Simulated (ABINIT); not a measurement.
# Quasiparticle gap of K2S (Fm-3m) in ABINIT, part 2 of 3

Wanted: ground state, empty states, screening and self-energy for K2S (Fm-3m).

ABINIT 10.8.3; PBE and many-body steps on it, plane waves. Known limits of the many-body steps: not at the basis limit; coarse k mesh.

So far. Step 2 (Ground state): The gap is indirect, with the least direct gap 0.20 eV higher.

### 3. Bands along the symmetry lines

Level of this step: DFT, PBE, plane waves, norm-conserving pseudopotentials (ABINIT).

The cheap functional maps the bands first; the places of the edges decide which points the dearer methods must see.

File run.abi:

```
acell 3*1.0 Angstrom
rprim 
  -0.000000000000 3.695500000000 3.695500000000
  3.695500000000 -0.000000000000 3.695500000000
  3.695500000000 3.695500000000 -0.000000000000
ntypat 2
znucl 19 16
natom 3
typat 1 1 2
xred 
  0.250000000000 0.250000000000 0.250000000000
  0.750000000000 0.750000000000 0.750000000000
  0.000000000000 0.000000000000 0.000000000000
pp_dirpath "pseudos"
pseudos "K.upf, S.upf"
ecut 33
iscf -2
irdden 1
kptopt 0
nkpt 50
kpt 
  0.00000000 0.00000000 0.00000000
  0.06250000 0.00000000 0.06250000
  0.12500000 0.00000000 0.12500000
  0.18750000 0.00000000 0.18750000
  0.25000000 0.00000000 0.25000000
  0.31250000 0.00000000 0.31250000
  0.37500000 0.00000000 0.37500000
  0.43750000 0.00000000 0.43750000
  0.50000000 0.00000000 0.50000000
  0.51562500 0.03125000 0.51562500
  0.53125000 0.06250000 0.53125000
  0.54687500 0.09375000 0.54687500
  0.56250000 0.12500000 0.56250000
  0.57812500 0.15625000 0.57812500
  0.59375000 0.18750000 0.59375000
  0.60937500 0.21875000 0.60937500
  0.62500000 0.25000000 0.62500000
  0.37500000 0.37500000 0.75000000
  0.32812500 0.32812500 0.65625000
  0.28125000 0.28125000 0.56250000
  0.23437500 0.23437500 0.46875000
  0.18750000 0.18750000 0.37500000
  0.14062500 0.14062500 0.28125000
  0.09375000 0.09375000 0.18750000
  0.04687500 0.04687500 0.09375000
  0.00000000 0.00000000 0.00000000
  0.06250000 0.06250000 0.06250000
  0.12500000 0.12500000 0.12500000
  0.18750000 0.18750000 0.18750000
  0.25000000 0.25000000 0.25000000
  0.31250000 0.31250000 0.31250000
  0.37500000 0.37500000 0.37500000
  0.43750000 0.43750000 0.43750000
  0.50000000 0.50000000 0.50000000
  0.50000000 0.46875000 0.53125000
  0.50000000 0.43750000 0.56250000
  0.50000000 0.40625000 0.59375000
  0.50000000 0.37500000 0.62500000
  0.50000000 0.34375000 0.65625000
  0.50000000 0.31250000 0.68750000
  0.50000000 0.28125000 0.71875000
  0.50000000 0.25000000 0.75000000
  0.50000000 0.21875000 0.71875000
  0.50000000 0.18750000 0.68750000
  0.50000000 0.15625000 0.65625000
  0.50000000 0.12500000 0.62500000
  0.50000000 0.09375000 0.59375000
  0.50000000 0.06250000 0.56250000
  0.50000000 0.03125000 0.53125000
  0.50000000 0.00000000 0.50000000
istwfk *1
nband 19
nbdbuf 2
tolwfr 1e-08
nstep 40
prtwf 0
prtvol 0
indata_prefix "in"
outdata_prefix "out"
tmpdata_prefix "tmp"
```

On the command line:

```sh
$ OMP_NUM_THREADS=1 mpirun -n 4 abinit run.abi > log
```

Numbers of over 12 decimals in the logs are rounded to 6 here.

The program printed:

```text
.Version 10.8.3 of ABINIT. v10.8.2 released Aug 2026.

 Symmetries : space group Fm -3 m (#225); Bravais cF (face-center cubic)
[... echo of the input left out ...]
== DATASET  1 ==================================================================
-   mpi_nproc: 4, omp_nthreads: 1 (-1 if OMP is not activated)

--- !DatasetInfo
iteration_state: {dtset: 1, }
dimensions: {natom: 3, nkpt: 50, mband: 19, nsppol: 1, nspinor: 1, nspden: 1, mpw: 6218, }
cutoff_energies: {ecut:  33.0, pawecutdg:  -1.0, }
electrons: {nelect:   2.40000000E+01, charge:   0.00000000E+00, occopt:   1.00000000E+00, tsmear:   1.00000000E-02, }

 Real(R)+Recip(G) space primitive vectors, cartesian coordinates (Bohr,Bohr^-1):
 R(1)=  0.0000000  6.9834829  6.9834829  G(1)= -0.0715975  0.0715975  0.0715975
 R(2)=  6.9834829  0.0000000  6.9834829  G(2)=  0.0715975 -0.0715975  0.0715975
 R(3)=  6.9834829  6.9834829  0.0000000  G(3)=  0.0715975  0.0715975 -0.0715975
 Unit cell volume ucvol=  6.8115542E+02 bohr^3
 Angles (23,13,12)=  6.00000000E+01  6.00000000E+01  6.00000000E+01 degrees

 getcut: wavevector=  0.0000  0.0000  0.0000  ngfft=  54  54  54
         ecut(hartree)=     33.000   => boxcut(ratio)=   2.11511

--- Pseudopotential description ------------------------------------------------
- K Generated using ONCVPSP code by D. R. Hamann
- 19.00000   9.00000  171031                  znucl, zion, pspdat
12 -101130 2 -1 2222                          pspcod,pspxc,lmax,lloc,mmax
     nproj     2     2     2
  pspatm : epsatm=    8.42413758
         --- l  ekb(1:nproj) -->
             0   10.871123    0.806704
             1    4.379001    0.553647
             2   -3.405842   -1.029115
 pspatm: atomic psp has been read  and splines computed

- S Generated using ONCVPSP code by D. R. Hamann
- 16.00000   6.00000  171031                  znucl, zion, pspdat
12 -101130 2 -1 1146                          pspcod,pspxc,lmax,lloc,mmax
     nproj     2     2     2
  pspatm : epsatm=    9.01821529
         --- l  ekb(1:nproj) -->
[...]
pspatm: atomic psp has been read  and splines computed

--------------------------------------------------------------------------------

================================================================================
 prteigrs : about to open file out_EIG
 Non-SCF case, kpt    1 (  0.00000  0.00000  0.00000), residuals and eigenvalues=
  6.68E-09  6.38E-09  4.64E-09  5.85E-09  7.50E-09  4.96E-09  4.64E-09  9.06E-09
  4.65E-09  5.64E-09  4.76E-09  7.39E-09  7.48E-09  5.22E-09  6.10E-09  4.10E-09
[...]
-1.0117E+00 -1.0086E+00 -4.0887E-01 -4.0887E-01 -4.0887E-01 -4.0001E-01
 -4.0001E-01 -4.0001E-01 -2.9173E-01  5.4339E-02  5.4339E-02  5.4339E-02
  1.4977E-01  2.6265E-01  2.6265E-01  3.3668E-01  3.3668E-01  3.3668E-01
  3.7074E-01
 Non-SCF case, kpt    2 (  0.06250  0.00000  0.06250), residuals and eigenvalues=
  7.07E-09  6.29E-09  6.15E-09  6.89E-09  4.10E-09  8.60E-09  5.34E-09  8.94E-09
[...]
3.6354E-01
 Non-SCF case, kpt    3 (  0.12500  0.00000  0.12500), residuals and eigenvalues=
[...]
3.4539E-01
[...]
Non-SCF case, kpt   49 (  0.50000  0.03125  0.53125), residuals and eigenvalues=
[...]
3.4787E-01
 Non-SCF case, kpt   50 (  0.50000  0.00000  0.50000), residuals and eigenvalues=
[...]
-3.9863E-01 -3.9747E-01 -2.8262E-01  3.4217E-02  6.1744E-02  6.1744E-02
  1.9096E-01  2.5661E-01  3.0501E-01  3.0505E-01  3.4126E-01  3.4126E-01
  3.4776E-01

--- !ResultsGS
iteration_state: {dtset: 1, }
comment   : Summary of ground state results
lattice_vectors:
- [ -0.0000000,   6.9834829,   6.9834829, ]
- [  6.9834829,  -0.0000000,   6.9834829, ]
- [  6.9834829,   6.9834829,  -0.0000000, ]
lattice_lengths: [   9.87614,    9.87614,    9.87614, ]
lattice_angles: [ 60.000,  60.000,  60.000, ] # degrees, (23, 13, 12)
lattice_volume:   6.8115542E+02
convergence: {deltae:  0.000E+00, res2:  0.000E+00, residm:  9.983E-09, diffor:  0.000E+00, }
etotal    :  -7.12650609E+01
entropy   :   0.00000000E+00
fermie    :   6.17436031E-02
cartesian_stress_tensor: null
pressure_GPa: null
xred      :
- [  2.5000E-01,   2.5000E-01,   2.5000E-01,  K]
- [  7.5000E-01,   7.5000E-01,   7.5000E-01,  K]
- [  0.0000E+00,   0.0000E+00,   0.0000E+00,  S]
cartesian_forces: null
force_length_stats: {min: null, max: null, mean: null, }

 Integrated electronic density in atomic spheres:
 ------------------------------------------------
 Atom  Sphere_radius  Integrated_density
[...]
================================================================================

 ----iterations are completed or convergence reached----

 Mean square residual over all n,k,spin=   66.807E-10; max=  99.828E-10
 reduced coordinates (array xred) for    3 atoms
[...]
cartesian coordinates (angstrom) at end:
    1      1.847750     1.847750     1.847750
    2      5.543250     5.543250     5.543250
    3      0.000000     0.000000     0.000000
 length scales=  1.889726125908  1.889726125908  1.889726125908 bohr
              =  1.000000000000  1.000000000000  1.000000000000 angstroms
 prteigrs : about to open file out_EIG
 Eigenvalues (hartree) for nkpt=  50  k points:
 kpt#   1, nband= 19, wtk=  1.00000, kpt=  0.0000  0.0000  0.0000 (reduced coord)
[...]
kpt#   2, nband= 19, wtk=  1.00000, kpt=  0.0625  0.0000  0.0625 (reduced coord)
[...]
kpt#   3, nband= 19, wtk=  1.00000, kpt=  0.1250  0.0000  0.1250 (reduced coord)
[...]
kpt#  49, nband= 19, wtk=  1.00000, kpt=  0.5000  0.0313  0.5313 (reduced coord)
[...]
0.33966    0.34130    0.34787
 kpt#  50, nband= 19, wtk=  1.00000, kpt=  0.5000  0.0000  0.5000 (reduced coord)
  -1.01065   -1.00963   -0.41649   -0.41117   -0.41117   -0.39863   -0.39863   -0.39747
  -0.28262    0.03422    0.06174    0.06174    0.19096    0.25661    0.30501    0.30505
   0.34126    0.34126    0.34776

== END DATASET(S) ==============================================================
================================================================================

 -outvars: echo values of variables after computation  --------
            nband          19
             nkpt          50
          spgroup         225
 [... the other variables as echoed above ...]

 Calculation completed.
```

Elapsed: 60 s, on 4 MPI ranks of Arm Neoverse V1, shared host; peak memory 0.38 GiB; 4 min of CPU time.

This step gave:

| Quantity | Value |
| --- | --- |
| gap | 2.395 eV |
| k of the valence top | 0.5, 0, 0.5 |
| k of the conduction bottom | 0, 0, 0 |
| least direct gap | 2.597 eV |

The gap is 2.395 eV, as in the run before at this level.

Electronic bands along the path, in eV, zero at the top of the highest filled band:

```csv
point,band 9,band 10,band 11,band 12,band 13,band 14,band 15,band 16
Γ,-9.62,-0.20,-0.20,-0.20,2.40,5.47,5.47,7.48
halfway,-9.48,-0.59,-0.10,-0.10,3.69,5.01,5.93,6.52
X,-9.37,-0.75,0.00,0.00,3.52,5.30,6.62,6.62
halfway,-9.37,-0.69,-0.06,0.00,3.57,5.36,6.50,6.65
U,-9.37,-0.55,-0.21,-0.02,3.74,5.47,6.32,6.72
jump to K,-9.37,-0.55,-0.21,-0.02,3.74,5.47,6.32,6.72
halfway,-9.48,-0.51,-0.16,-0.12,3.80,5.41,5.57,6.77
Γ,-9.62,-0.20,-0.20,-0.20,2.40,5.47,5.47,7.48
halfway,-9.51,-0.49,-0.14,-0.14,3.45,5.58,5.58,6.48
L,-9.42,-0.62,-0.07,-0.07,4.73,5.04,5.82,5.82
halfway,-9.39,-0.50,-0.23,-0.04,4.10,5.48,5.98,6.15
W,-9.37,-0.38,-0.38,-0.01,3.72,5.78,5.78,6.74
halfway,-9.37,-0.64,-0.11,-0.01,3.61,5.43,6.28,6.83
X,-9.37,-0.75,0.00,0.00,3.52,5.30,6.62,6.62
```

The electronic bands as a text plot (rows in eV, shown from -8.0 to 6.8 only):

```
    6.5 |     ++++++++++++++++++            +          ++++  ++++
    5.8 |  ++++++++         +++++           +++++++++++++++++
    5.2 |+++++++++ +++++++++++++++++++++++++    +++++++      ++++
    4.6 |                                       +++++
    4.0 |       +++       +++++++            +++     ++++++++
    3.4 |    +++   +++++++       ++         +                ++++
    2.8 | +++                      +++  ++++
    2.2 |+                            ++
    1.5 |
    0.9 |
    0.3 |            **                                         *
   -0.3 |************ *******************************************
   -0.9 |       *********                        *           ****
   -1.5 |
   -2.2 |
   -2.8 |
   -3.4 |
   -4.0 |
   -4.6 |
   -5.2 |
   -5.8 |
   -6.5 |
   -7.1 |
   -7.7 |
         Γ           X  U|K            Γ         L        W     X
```

### 4. Empty states on the mesh, 2×2×2 mesh, 84 bands

The sums over transitions need many empty states on a uniform mesh; this step solves for them.

File run.abi:

```
acell 3*1.0 Angstrom
rprim 
  -0.000000000000 3.695500000000 3.695500000000
  3.695500000000 -0.000000000000 3.695500000000
  3.695500000000 3.695500000000 -0.000000000000
ntypat 2
znucl 19 16
natom 3
typat 1 1 2
xred 
  0.250000000000 0.250000000000 0.250000000000
  0.750000000000 0.750000000000 0.750000000000
  0.000000000000 0.000000000000 0.000000000000
pp_dirpath "pseudos"
pseudos "K.upf, S.upf"
ecut 33
ngkpt 2 2 2
nshiftk 1
shiftk 0 0 0
kptopt 1
chksymbreak 0
iscf -2
irdden 1
istwfk *1
nband 84
nbdbuf 6
tolwfr 1e-09
nstep 60
prtvol 0
indata_prefix "in"
outdata_prefix "out"
tmpdata_prefix "tmp"
```

The program printed:

```text
.Version 10.8.3 of ABINIT. v10.8.2 released Aug 2026.

 Symmetries : space group Fm -3 m (#225); Bravais cF (face-center cubic)
[... echo of the input left out ...]
== DATASET  1 ==================================================================
-   mpi_nproc: 4, omp_nthreads: 1 (-1 if OMP is not activated)
-    --> not optimal distribution: autoparal keyword recommended in input file <--

--- !DatasetInfo
iteration_state: {dtset: 1, }
dimensions: {natom: 3, nkpt: 3, mband: 84, nsppol: 1, nspinor: 1, nspden: 1, mpw: 6218, }
cutoff_energies: {ecut:  33.0, pawecutdg:  -1.0, }
electrons: {nelect:   2.40000000E+01, charge:   0.00000000E+00, occopt:   1.00000000E+00, tsmear:   1.00000000E-02, }

 Real(R)+Recip(G) space primitive vectors, cartesian coordinates (Bohr,Bohr^-1):
 R(1)=  0.0000000  6.9834829  6.9834829  G(1)= -0.0715975  0.0715975  0.0715975
 R(2)=  6.9834829  0.0000000  6.9834829  G(2)=  0.0715975 -0.0715975  0.0715975
 R(3)=  6.9834829  6.9834829  0.0000000  G(3)=  0.0715975  0.0715975 -0.0715975
 Unit cell volume ucvol=  6.8115542E+02 bohr^3
 Angles (23,13,12)=  6.00000000E+01  6.00000000E+01  6.00000000E+01 degrees

 getcut: wavevector=  0.0000  0.0000  0.0000  ngfft=  54  54  54
         ecut(hartree)=     33.000   => boxcut(ratio)=   2.11511

--- Pseudopotential description ------------------------------------------------
- K Generated using ONCVPSP code by D. R. Hamann
- 19.00000   9.00000  171031                  znucl, zion, pspdat
12 -101130 2 -1 2222                          pspcod,pspxc,lmax,lloc,mmax
     nproj     2     2     2
  pspatm : epsatm=    8.42413758
         --- l  ekb(1:nproj) -->
             0   10.871123    0.806704
             1    4.379001    0.553647
             2   -3.405842   -1.029115
 pspatm: atomic psp has been read  and splines computed

- S Generated using ONCVPSP code by D. R. Hamann
- 16.00000   6.00000  171031                  znucl, zion, pspdat
12 -101130 2 -1 1146                          pspcod,pspxc,lmax,lloc,mmax
     nproj     2     2     2
  pspatm : epsatm=    9.01821529
         --- l  ekb(1:nproj) -->
[...]
pspatm: atomic psp has been read  and splines computed

--------------------------------------------------------------------------------

================================================================================
 prteigrs : about to open file out_EIG
 Non-SCF case, kpt    1 (  0.00000  0.00000  0.00000), residuals and eigenvalues=
  4.26E-10  3.11E-10  2.43E-10  6.32E-10  9.43E-10  2.83E-10  4.48E-10  7.38E-10
  8.46E-10  1.02E-10  4.32E-10  4.36E-10  1.74E-10  2.16E-10  7.54E-10  1.92E-10
  2.81E-10  8.50E-10  2.27E-10  6.91E-10  9.94E-10  2.06E-10  4.29E-10  6.20E-10
[...]
9.41E-06  2.22E-09  4.63E-09  6.04E-05
 -1.0117E+00 -1.0086E+00 -4.0887E-01 -4.0887E-01 -4.0887E-01 -4.0001E-01
 -4.0001E-01 -4.0001E-01 -2.9173E-01  5.4339E-02  5.4339E-02  5.4339E-02
  1.4977E-01  2.6265E-01  2.6265E-01  3.3668E-01  3.3668E-01  3.3668E-01
[...]
1.3849E+00  1.4067E+00  1.4067E+00  1.4416E+00  1.4416E+00  1.4527E+00
  1.5643E+00  1.5643E+00  1.5644E+00  1.5763E+00  1.5763E+00  1.5769E+00
 prteigrs : prtvol=0 or 1, do not print more k-points.

--- !ResultsGS
iteration_state: {dtset: 1, }
comment   : Summary of ground state results
lattice_vectors:
- [ -0.0000000,   6.9834829,   6.9834829, ]
- [  6.9834829,  -0.0000000,   6.9834829, ]
- [  6.9834829,   6.9834829,  -0.0000000, ]
lattice_lengths: [   9.87614,    9.87614,    9.87614, ]
lattice_angles: [ 60.000,  60.000,  60.000, ] # degrees, (23, 13, 12)
lattice_volume:   6.8115542E+02
convergence: {deltae:  0.000E+00, res2:  0.000E+00, residm:  9.993E-10, diffor:  0.000E+00, }
etotal    :  -7.12650609E+01
entropy   :   0.00000000E+00
fermie    :   6.17436031E-02
cartesian_stress_tensor: null
pressure_GPa: null
xred      :
- [  2.5000E-01,   2.5000E-01,   2.5000E-01,  K]
- [  7.5000E-01,   7.5000E-01,   7.5000E-01,  K]
- [  0.0000E+00,   0.0000E+00,   0.0000E+00,  S]
cartesian_forces: null
force_length_stats: {min: null, max: null, mean: null, }

 Integrated electronic density in atomic spheres:
 ------------------------------------------------
 Atom  Sphere_radius  Integrated_density
[...]
================================================================================

 ----iterations are completed or convergence reached----

 Mean square residual over all n,k,spin=   49.525E-11; max=  99.931E-11
 reduced coordinates (array xred) for    3 atoms
[...]
0.750000000000      0.750000000000      0.750000000000
       0.000000000000      0.000000000000      0.000000000000

 cartesian coordinates (angstrom) at end:
    1      1.847750     1.847750     1.847750
    2      5.543250     5.543250     5.543250
    3      0.000000     0.000000     0.000000
 length scales=  1.889726125908  1.889726125908  1.889726125908 bohr
              =  1.000000000000  1.000000000000  1.000000000000 angstroms
 prteigrs : about to open file out_EIG
 Eigenvalues (hartree) for nkpt=   3  k points:
 kpt#   1, nband= 84, wtk=  0.12500, kpt=  0.0000  0.0000  0.0000 (reduced coord)
[...]
1.23358    1.23358    1.23358    1.29179    1.29179    1.29179    1.38494    1.38494
   1.38494    1.40669    1.40669    1.44158    1.44158    1.45274    1.56431    1.56431
   1.56436    1.57628    1.57628    1.57695
 prteigrs : prtvol=0 or 1, do not print more k-points.

== END DATASET(S) ==============================================================
================================================================================

 -outvars: echo values of variables after computation  --------
            nband          84
             nkpt           3
          spgroup         225
 [... the other variables as echoed above ...]

 Calculation completed.
```

Wall time 18 s (4 MPI ranks); peak memory 0.32 GiB.

This step gave:

```yaml
gap: 2.395 eV
k_of_the_valence_top: 0.5, 0.5, 0
k_of_the_conduction_bottom: 0, 0, 0
least_direct_gap: 2.597 eV
k_points_computed: 3
lowest_point_of_the_top_converged_band_above_the_valence_top: 37.72 eV
```

On this mesh the gap is 2.395 eV.

### 5. Screening, 2×2×2 mesh, 78 bands, screening to 106.1 eV

The RPA dielectric matrix is built and inverted for each q.

This step: RPA screening on PBE, plane waves, norm-conserving pseudopotentials.

Edit run.abi of step 4 so:

```diff
@@ -21,10 +21,11 @@
 chksymbreak 0
-iscf -2
-irdden 1
 istwfk *1
-nband 84
-nbdbuf 6
-tolwfr 1e-09
-nstep 60
-prtvol 0
+occopt 1
+irdwfk 1
+optdriver 3
+nband 78
+ecuteps 3.9
+inclvkb 2
+awtr 1
+symchi 1
 indata_prefix "in"
```

The program printed:

```text
.Version 10.8.3 of ABINIT. v10.8.2 released Aug 2026.

 Symmetries : space group Fm -3 m (#225); Bravais cF (face-center cubic)
[... echo of the input left out ...]
== DATASET  1 ==================================================================
-   mpi_nproc: 4, omp_nthreads: 1 (-1 if OMP is not activated)

--- !DatasetInfo
iteration_state: {dtset: 1, }
dimensions: {natom: 3, nkpt: 3, mband: 78, nsppol: 1, nspinor: 1, nspden: 1, mpw: 6218, }
cutoff_energies: {ecut:  33.0, pawecutdg:  -1.0, }
electrons: {nelect:   2.40000000E+01, charge:   0.00000000E+00, occopt:   1.00000000E+00, tsmear:   1.00000000E-02, }

 SCREENING: Calculation of the susceptibility and dielectric matrices

 Based on a program developped by R.W. Godby, V. Olevano, G. Onida, and L. Reining.
 Incorporated in ABINIT by V. Olevano, G.-M. Rignanese, and M. Torrent.
.Using double precision arithmetic ; gwpc =  8

[... cell and pseudopotentials left out ...]
--------------------------------------------------------------------------------

 ==== K-mesh for the wavefunctions ====
 Number of points in the irreducible wedge :     3
[... list of points left out ...]
 Together with 48 symmetry operations and time-reversal symmetry
 yields     8 points in the full Brillouin Zone.

 ==== Q-mesh for the screening function ====
 Number of points in the irreducible wedge :     3
[... list of points left out ...]
 Together with 48 symmetry operations and time-reversal symmetry
 yields     8 points in the full Brillouin Zone.

 setmesh: FFT mesh size selected  =    36x   36x   36
          total number of points  =        46656

 vcoul_init : cutoff-mode = AUXILIARY_FUNCTION
 q-points for optical limit:   1
     1)      0.000010    0.000020    0.000030

- screening: taking advantage of time-reversal symmetry
- Maximum band index for partially occupied states nbvw = 12
- Remaining bands to be divided among processors   nbcw = 66
- Number of bands treated by each node ~16

 Number of electrons calculated from density =   24.0000; Expected =   24.0000
 average of density, n =  0.035234
 r_s =    1.8923
 omega_plasma =   18.1067 [eV]

 calculating chi0 at frequencies [eV] :
  1    0.000000E+00    0.000000E+00
  2    0.000000E+00    1.810665E+01

--------------------------------------------------------------------------------
  q-point number  1        q = ( 0.000000, 0.000000, 0.000000) [r.l.u.]
--------------------------------------------------------------------------------
[... chi0 elements left out ...]
 For q-point:  0.000010 0.000020 0.000030
  dielectric constant =   3.5103
  dielectric constant without local fields =   4.2850

  Average fulfillment of the sum rule on Im[epsilon] for q-point    1 :     57.49  [%]
[... wings left out ...]
  q-point number  2        q = ( 0.500000, 0.000000, 0.000000) [r.l.u.]
--------------------------------------------------------------------------------
[... chi0 elements left out ...]
  Average fulfillment of the sum rule on Im[epsilon] for q-point    2 :     64.51  [%]

 [... 1 further q-points ...]
```

Elapsed: 6.5 s, on 4 MPI ranks; peak memory 0.72 GiB; 25 s of CPU time.

Numbers from this step:

| Quantity | Value |
| --- | --- |
| ε∞ with local fields, on this mesh, along the program's q direction | 3.510 |
| the same without local fields | 4.285 |
| plasma frequency | 18.11 eV |
| plane waves in the screening matrix | 259 |

Local fields lower ε∞ by 18 %. On a Γ-centred mesh this coarse the value itself is usually too large, while a short band sum pulls it down.

(Continued in part 3 of 3.)

[Paths, hosts, dates, memory and timing lines, banners, echoed tables and standing remarks are left out of the program output.]

[Logs are printed without paths, hosts, clocks, repeated set-up lines and the standing remarks that a program may print on its own settings, such as how far it seeks lower states.]

[Runs of the session that timed out or met a known fault of the program may be left out.]

[Hosts, paths, dates, database ids (printed as entryN), source tags and the programs' standing remarks are cut or masked in the printed files.]

[G0W0 gaps are taken among the corrected bands and points alone; a level outside them can change the order at an edge.]

[Where the unnamed code stands beside ABINIT at settings called matched, ABINIT's density can come from a denser mesh and the files from another edition; pairs whose starting gaps differed by over 0.03 eV were left out, so agreement reads better than it is.]
